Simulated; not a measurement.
# In2Pt (Damiaoite, Fm-3m): vibrational entropy S against temperature, fitted and tested on a withheld row

System: In2Pt (Damiaoite, Fm-3m), 2 In and 1 Pt in the cell. Cell as run: a = 4.505, b = 4.505, c = 4.505 Å, angles 60.0, 60.0, 60.0°, 3 atoms. From the study “In2Pt (Damiaoite, Fm-3m): from the cell to its phonons”.

Method: DFT PBEsol, scalar-relativistic, plane waves, PAW; PAW set soft_1. Settings shared by all rows: cutoff 420 eV, 12×12×12 k-mesh, 4×4×4 q-mesh, Methfessel-Paxton occupations, smearing width 0.2 eV, PAW set soft 1. The program's warnings: phonon interpolation lacks quadrupole term. Spin-orbit coupling is left out, which can matter for the heavy elements here. These are harmonic frequencies at zero temperature: anharmonic shifts, linewidths and thermal expansion are left out.

Harmonic thermodynamic functions per atom, from the density of states. Interpolated from a 4×4×4 q mesh.

The table, with one value held back:

| temperature (K) | vibrational entropy S (J/mol-atom/K) |
| --- | --- |
| 0 | 0.00 |
| 50 | 6.63 |
| 100 | 17.89 |
| 200 | 33.18 |
| 300 | 42.90 |
| 400 | 49.93 |
| 500 | 55.43 |
| 600 | ? |
| 700 | 63.76 |
| 800 | 67.08 |
| 900 | 70.01 |
| 1000 | 72.63 |

**Question.** Choose a law, fit it, and give the withheld vibrational entropy S (temperature = 600 K).

**Law.** At high temperature the harmonic entropy is S = 3R [ln(T/θ₀) + 1] + b/T², with kθ₀ the geometric mean of ħω, so S − 3R ln T is a straight line in 1/T² (3R = 24.943 J/(mol K), T in K). Only rows from 300 K up are used. In symbols, S − 3R ln T = c0 + c1 (10⁴/T²), with vibrational entropy S in J/mol-atom/K.

**Fit.** Least squares on 7 rows: the means are 0.0388556 for 10⁴/T² and -99.5877 for S − 3R ln T; the sums about the means are Sxx = 0.00819644 and Sxy = 0.0244634. So c1 = Sxy/Sxx = 2.9846 and c0 = -99.5877 − c1 × 0.0388556 = -99.7036.

| temperature (K) | 10⁴/T² | S − 3R ln T | computed | fit | computed − fit |
| --- | --- | --- | --- | --- | --- |
| 300 | 0.11111 | -99.3717 | 42.90 | 42.900 | 0.000 |
| 400 | 0.0625 | -99.5175 | 49.93 | 49.930 | 0.000 |
| 500 | 0.04 | -99.5835 | 55.43 | 55.429 | 0.001 |
| 700 | 0.020408 | -99.6462 | 63.76 | 63.764 | -0.004 |
| 800 | 0.015625 | -99.6569 | 67.08 | 67.080 | 0.000 |
| 900 | 0.012346 | -99.6649 | 70.01 | 70.008 | 0.002 |
| 1000 | 0.01 | -99.6729 | 72.63 | 72.629 | 0.001 |

The intercept is 3R (1 − ln θ₀), so θ₀ = exp(1 − c0/3R) = 148 K, or 103 cm⁻¹.

**Prediction.** At temperature = 600 K, 10⁴/T² = 0.027778, the fit gives S − 3R ln T = -99.6207, so the law predicts 59.940 J/mol-atom/K. The computed value is 59.94 J/mol-atom/K, within one unit of its last digit of the prediction. The row lies between fitted rows, so this is an interpolation.

Cost of the run (DFPT phonons, PBEsol, In2Pt, 3 atoms, k-mesh 12×12×12, cutoff 420 eV, q-mesh 4×4×4): 12 min of wall time on 4 threads of Arm Neoverse V1, shared host.

[Hosts, paths, dates, database ids (printed as entryN), source tags and the programs' standing remarks are cut or masked in the printed files.]
